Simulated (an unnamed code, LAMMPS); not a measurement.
# How settings change the result for glassy 62SiO2-21B2O3-8Na2O-8MgO (mol %) (80 atoms)

Aim: see how far forces, energy, pressure and gap of glassy 62SiO2-21B2O3-8Na2O-8MgO (mol %) (80 atoms) move when the settings change, and what each change costs. A setting counts as converged where the r.m.s. difference of forces stays under 1 % of the r.m.s. force.

Calculated with the unnamed code; Kohn-Sham DFT, PBE, PAW (set soft_2), plane waves.

Most raw output is cut from this account.

**1. The starting structure**

The cell holds 80 atoms: 15 Si, 10 B, 4 Na, 2 Mg and 49 O. Cell: a = 9.886 Å, b = 9.886 Å, c = 9.886 Å, α = 90.0°, β = 90.0°, γ = 90.0°. 80 atoms (15 Si, 10 B, 4 Na, 2 Mg, 49 O) placed at random at 2.23 g/cm³, melted at 3000 K for 20 ps at fixed volume with the Buckingham and Coulomb pair potential of Guillot and Sator (Geochim. Cosmochim. Acta 71, 1249 (2007)) with the boron terms of Wang et al. (J. Non-Cryst. Solids 498, 294 (2018)). Quenched from 3000 K to 300 K at 50 K/ps and fixed volume, held 10 ps at zero pressure, then minimised at fixed cell.

What the set-up can't give: The quench rate of 50 K/ps is many orders above laboratory rates, so the cell is likely richer in defects and strain than a real sample. The network of bonds at the start is that of the classical potential that made the cell, and needn't be the one that DFT or experiment would give. Sampling is at Γ alone, for a cell whose shortest periodic width is 10 Å.

**2. Making the structure**

A classical potential makes the cell, at a small fraction of what the same run would cost in DFT.

This step: classical MD, Buckingham and Coulomb pair potential of Guillot and Sator (Geochim. Cosmochim. Acta 71, 1249 (2007)) with the boron terms of Wang et al. (J. Non-Cryst. Solids 498, 294 (2018)) (LAMMPS 22 Jul 2025 - Update 4).

File in.lmp:

```
# melt-quench of Si15B10Na4Mg2O49
units metal
atom_style charge
boundary p p p
region box block 0 10.2743 0 10.2743 0 10.2743
create_box 5 box
mass 1 28.0850   # Si
mass 2 10.8100   # B
mass 3 22.9898   # Na
mass 4 24.3050   # Mg
mass 5 15.9990   # O
create_atoms 1 random 15 220658 NULL overlap 1.5 maxtry 2000
create_atoms 2 random 10 220665 NULL overlap 1.5 maxtry 2000
create_atoms 3 random 4 220672 NULL overlap 1.5 maxtry 2000
create_atoms 4 random 2 220679 NULL overlap 1.5 maxtry 2000
create_atoms 5 random 49 220686 NULL overlap 1.5 maxtry 2000
pair_style buck/coul/long 9.0
pair_coeff * * 0.0 1.0 0.0
pair_coeff 1 5 50306.10 0.161 46.2978   # Si-O
pair_coeff 2 5 206941.81 0.124 35.0018   # B-O
pair_coeff 3 5 120303.80 0.17 0   # Na-O
pair_coeff 4 5 32652.64 0.178 27.281   # Mg-O
pair_coeff 5 5 9022.79 0.265 85.0921   # O-O
pair_coeff 2 2 484.40 0.35 0.0   # B-B
pair_coeff 1 2 337.70 0.29 0.0   # Si-B
set type 1 charge 1.89
set type 2 charge 1.4175
set type 3 charge 0.4725
set type 4 charge 0.945
set type 5 charge -0.945
kspace_style pppm 1.0e-4
neigh_modify delay 0 every 1 check yes
thermo_style custom step time temp pe press density
thermo_modify norm yes
# [... 20 lines left out ...]
thermo 3333
fix md all npt temp 300 300 0.1 iso 0 0 1
run 10000 post no
unfix md
thermo 100
min_style cg
minimize 0 1e-3 2000 20000
write_dump all custom glass.dump id type xs ys zs modify sort id
```

On the command line:

```bash
lmp -in in.lmp -log none -nocite
```

**3. Plane-wave single point**

This run is the reference for what follows, at a cutoff of 420 eV.

File input.yaml:

```yaml
crystal:
  lattice:
    - [9.88574, 0.0, 0.0]
    - [0.0, 9.88574, 0.0]
    - [0.0, 0.0, 9.88574]
  atoms:
    - { symbol: Si, position: [0.98416, 0.90875, 0.30052] }
    - { symbol: Si, position: [0.43066, 0.71855, 0.52849] }
    - { symbol: Si, position: [0.46918, 0.99091, 0.34682] }
    - { symbol: Si, position: [0.62842, 0.25961, 0.35708] }
    - { symbol: Si, position: [0.30884, 0.95336, 0.77471] }
    - { symbol: Si, position: [0.79106, 0.1841, 0.09315] }
    - { symbol: Si, position: [0.0865, 0.31308, 0.10906] }
    - { symbol: Si, position: [0.31208, 0.69926, 0.97593] }
[... 68 atom lines left out ...]
    - { symbol: O, position: [0.51449, 0.92748, 0.19797] }
    - { symbol: O, position: [0.35296, 0.56425, 0.8915] }
    - { symbol: O, position: [0.49259, 0.34417, 0.30717] }
    - { symbol: O, position: [0.23781, 0.26536, 0.7004] }
kpoints:
  mp_grid: { grid: [1, 1, 1] }
hamiltonian:
  xc: pbe
scf:
  occupations: { method: fixed }
output:
  forces: true
  stress: true
  populations: true
  dos:
    method: { smearing: { sigma: 0.08 } }
    de: 0.1
    projected: { site_lists: { B: [B], Mg: [Mg], Na: [Na], O: [O], Si: [Si] } }
  eigenvalues: true
  write_density: true
  write_potential: true
  volumetric_format: npy
```

On the command line:

```bash
dft run input.yaml --threads 4 --pin off --max-ram 15872MiB --backend cpu --events-out ev --progress --plain --runs-dir out
```

The job ended after 13 s (4 threads of Arm Neoverse V1, shared host; peak memory 1.2 GiB; 46 s of CPU time).

The run gave:

```yaml
free_energy: -48767.1175 eV
free_energy_per_atom: -609.5890 eV/atom
scf_cycles: 9
pressure: -0.9574 GPa
r_m_s_force_component: 0.8017 eV/Å
longest_force: 3.529 eV/Å
fermi_energy: 4.284 eV
spacing_of_highest_filled_and_lowest_empty_level: 3.23 eV
spilling_of_the_projection: 0.01059
```

The r.m.s. force component of 0.80 eV/Å and the pressure of -0.96 GPa set the scale for the differences below.

**4. Support functions high**

The cell is solved in localised support functions. Besides, the program derives a nominal cutoff of 631 eV for this run, against the reference's 420.

This step: Kohn-Sham DFT, PBE, PAW (set soft_2), localised support functions (high) (unnamed code).

input.yaml, the sections that differ from step 3:

```yaml
scf:
  occupations: { method: fixed }
  eigensolver: { kind: { support_functions: { accuracy: high } } }
  max_iter: 150
output:
  forces: true
  stress: true
  populations: true
  dos:
    method: { smearing: { sigma: 0.1 } }
    de: 0.1
    projected: { site_lists: { B: [B], Mg: [Mg], Na: [Na], O: [O], Si: [Si] } }
  eigenvalues: true
# crystal, kpoints, hamiltonian: as in step 3
```

Elapsed: 13 min, on 4 threads; peak memory 11 GiB; 50 min of CPU time.

The program notes that the band table was not solved further than the SCF left it and it switched symmetry off.

Keys that differ from the reference: support_functions.accuracy = "high" and scf.max_iter = 150.

Forces differ from the reference by 0.97 meV/Å r.m.s., 0.12 % of their size, well within a tolerance of 1 %; the energy by -5.1 meV/atom. It took 13 min and 19 cycles; the reference's time can't be set against it, since the two runs asked for unlike analyses.

**5. Spin polarised**

Spin is switched on, but no starting moments are typed.

This step: Kohn-Sham DFT, PBE, PAW (set soft_2), plane waves (unnamed code).

Edit input.yaml of step 4 so:

```diff
@@ -13,4 +13,3 @@
   occupations: { method: fixed }
-  eigensolver: { kind: { support_functions: { accuracy: high } } }
-  max_iter: 150
+  lower_state_search: "off"
 output:
@@ -24 +23,3 @@
   eigenvalues: true
+magnetization:
+  spin_polarized: true
```

Elapsed: 15 s, on 4 threads; peak memory 1.4 GiB; 56 s of CPU time.

The program notes that spin was on with no starting moments.

Keys that differ from the reference: magnetization.spin_polarized = true and scf.lower_state_search = "off".

Forces differ from the reference by 0.014 meV/Å r.m.s., 0.0017 % of their size. The run ended on the unpolarised solution; from a start without moments that doesn't show that none is preferred.

Read from the output:

| Property | Result |
| --- | --- |
| free energy | -48767.1175 eV |
| free energy per atom | -609.5890 eV/atom |
| SCF cycles | 12 |
| pressure | -0.9574 GPa |
| r.m.s. force component | 0.8017 eV/Å |
| longest force | 3.529 eV/Å |
| Fermi energy | 4.284 eV |
| gap (highest filled to lowest empty level) | 3.23 eV |
| spilling of the projection | 0.01059 |

Length of the force by element and coordination:

```
element  coordination  atoms  mean length of the force (eV/Å)  spread  least   most
      B           all     10                             1.99   0.908  0.918   3.53
      B             3      7                             1.64   0.574  0.918   2.47
      B             4      3                             2.81    1.01   1.38   3.53
     Mg           all      2                            0.886   0.496  0.390   1.38
     Na           all      4                            0.495   0.203  0.232  0.760
     Na             5      1                            0.232       0  0.232  0.232
     Na             6      2                            0.683  0.0772  0.606  0.760
     Na             8      1                            0.383       0  0.383  0.383
      O           all     49                            0.892   0.388  0.264   2.09
      O             2     25                            0.830   0.379  0.363   2.09
      O             3     18                            0.906   0.333  0.264   1.47
      O             4      6                             1.11   0.484  0.315   1.70
     Si           all     15                             1.79   0.752  0.828   3.42
```

Löwdin charges by element and coordination (they lack the spilled electrons, 0.058 e an atom on average):

```
element  coordination  atoms  mean charge (e)  spread   least    most
      B           all     10            0.598  0.0555   0.492   0.682
      B             3      7            0.609  0.0622   0.492   0.682
      B             4      3            0.572  0.0166   0.549   0.588
     Mg           all      2             1.65  6.0e-4    1.65    1.65
     Na           all      4            0.813  0.0069   0.804   0.823
     Na             5      1            0.823       0   0.823   0.823
     Na             6      2            0.807  0.0039   0.804   0.811
     Na             8      1            0.814       0   0.814   0.814
      O           all     49           -0.698   0.121  -0.996  -0.437
      O             2     25           -0.685  0.0932  -0.800  -0.569
      O             3     18           -0.722   0.155  -0.996  -0.437
      O             4      6           -0.685  0.0917  -0.809  -0.543
     Si           all     15             1.76  0.0316    1.67    1.80
```

States in the cell by windows of 1 eV, zero at the Fermi level; the larger projections on atomic orbitals stand beside the total:

```
from (eV)  to (eV)  total up  total down   O p  Si p  B p
      -10       -9       6.1         6.1   8.3   0.6  0.6
       -9       -8      10.8        10.8  15.5   2.1  1.5
       -8       -7      13.3        13.3  19.8   3.8  1.8
       -7       -6       9.8         9.8  14.6   1.8  2.3
       -6       -5      11.4        11.4  18.2   1.0  1.9
       -5       -4      20.0        20.0  34.6   1.8  1.3
       -4       -3      24.8        24.8  45.2   1.3  0.9
       -3       -2      22.7        22.7  42.8   0.7  0.4
       -2       -1      14.6        14.6  27.9   0.3  0.2
       -1        0       6.4         6.4  12.3   0.2  0.1
        0        1       0.4         0.4   0.8   0.0  0.0
        1        3       0.0         0.0   0.0   0.0  0.0
        3        4       1.0         1.0   0.1   0.1  0.1
        4        5       4.7         4.7   1.3   1.1  3.3
```

With fixed occupations the program's Fermi level is the highest filled level; weight inside the gap is the broadening of levels at its edges.

Between -26 and -10 eV lie 135 more states.

The stored curve holds about 416 of the 440 electrons; the rest, give or take the few that broadening carries across the Fermi level, lie in deeper levels below its range.

The levels nearest the highest filled one (over half full), pooled over k-points and spins:

```
level less the highest filled one (eV)  occupation
                                -0.324           1
                                -0.324           1
                                -0.269           1
                                -0.269           1
                                     0           1
                                     0           1
                                  3.23           0
                                  3.23           0
                                  4.18           0
                                  4.18           0
                                  4.48           0
                                  4.48           0
```

**6. Own harder PAW set (930 eV)**

The potentials are swapped, which tests an error that a higher cutoff doesn't remove. Both sets freeze the same number of core electrons. Besides, the cutoff goes from 420 to 930 eV.

This step: Kohn-Sham DFT, PBE, PAW (dft set), plane waves (unnamed code).

input.yaml, the sections that differ from step 5:

```yaml
hamiltonian:
  xc: pbe
  pseudopotentials: { kind: paw, source: dft }
scf:
  occupations: { method: fixed }
output:
  forces: true
  stress: true
  populations: intrinsic
  dos:
    method: { smearing: { sigma: 0.15 } }
    de: 0.1
    projected: { site_lists: { B: [B], Mg: [Mg], Na: [Na], O: [O], Si: [Si] } }
  eigenvalues: true
# crystal, kpoints: as in step 5
# magnetization: removed
```

Elapsed: 42 s, on 4 threads; peak memory 3.7 GiB.

Keys that differ from the reference: hamiltonian.pseudopotentials.kind = "paw" and hamiltonian.pseudopotentials.source = "dft".

Forces differ from the reference by 4.7 meV/Å r.m.s., 0.58 % of their size; the pressure by -0.036 GPa. It took 42 s and 13 cycles; the reference's time can't be set against it, since the two runs asked for unlike analyses.

**7. Cutoff 350 eV**

The basis is cut, and this run measures the price in accuracy. It goes from 420 to 350 eV.

This step: Kohn-Sham DFT, PBE, PAW (set soft_2), plane waves (unnamed code).

input.yaml, the sections that differ from step 6:

```yaml
hamiltonian:
  xc: pbe
output:
  forces: true
  stress: true
  populations: intrinsic
  dos:
    method: { smearing: { sigma: 0.08 } }
    de: 0.1
    projected: { site_lists: { B: [B], Mg: [Mg], Na: [Na], O: [O], Si: [Si] } }
  eigenvalues: true
basis:
  ecutwfc: "350 eV"
# crystal, kpoints, scf: as in step 6
```

Wall time 8.7 s (4 threads); peak memory 0.99 GiB; 33 s of CPU time.

The program notes that the cutoff lies under the one recommended for these potentials.

Forces differ from the reference by 7.9 meV/Å r.m.s., 0.98 % of their size, within a tolerance of 1 %; the energy by +54 meV/atom, the pressure by -0.079 GPa and the gap by -0.010 eV.

**8. The ladder side by side**

Each row is set against the plane-wave reference (Kohn-Sham DFT, PBE, PAW (set soft_2), plane waves; r.m.s. force component 0.802 eV/Å). Energies are set beside the reference only for runs with its functional, potentials and electron count. The program adds a Pulay correction for the finite basis to its stress, so pressure follows the cutoff otherwise than in a code without one. Times are for 4 threads of Arm Neoverse V1, shared host. The reference's time includes grids, which some other runs skip.

```
                        run  Δ force, r.m.s. (meV/Å)  share of r.m.s. force (%)  Δ energy (meV/atom)  Δ pressure (GPa)  Δ gap (eV)  cycles    time  host memory (GiB)
                  reference                        -                          -                    -                 -           -       9    13 s                1.2
     support functions high                    0.973                      0.121                -5.11            0.0066       0.001      19  13 min                 11
           spin polarised §                    0.014                     0.0017                    0                 0      1.0e-4      12    15 s                1.4
own harder PAW set (930 eV)                     4.66                      0.582                    -           -0.0363      0.0024      13    42 s                3.7
              cutoff 350 eV                     7.88                      0.983                 54.2           -0.0794     -0.0104       9   8.7 s               0.99
```

§ No starting moments were typed, so this run doesn't test for magnetism.

(Continued in part 2 of 2.)

[Logs are printed without paths, hosts, clocks, repeated set-up lines and the standing remarks that a program may print on its own settings, such as how far it seeks lower states.]

[Hosts, paths, dates, database ids (printed as entryN), source tags and the programs' standing remarks are cut or masked in the printed files.]
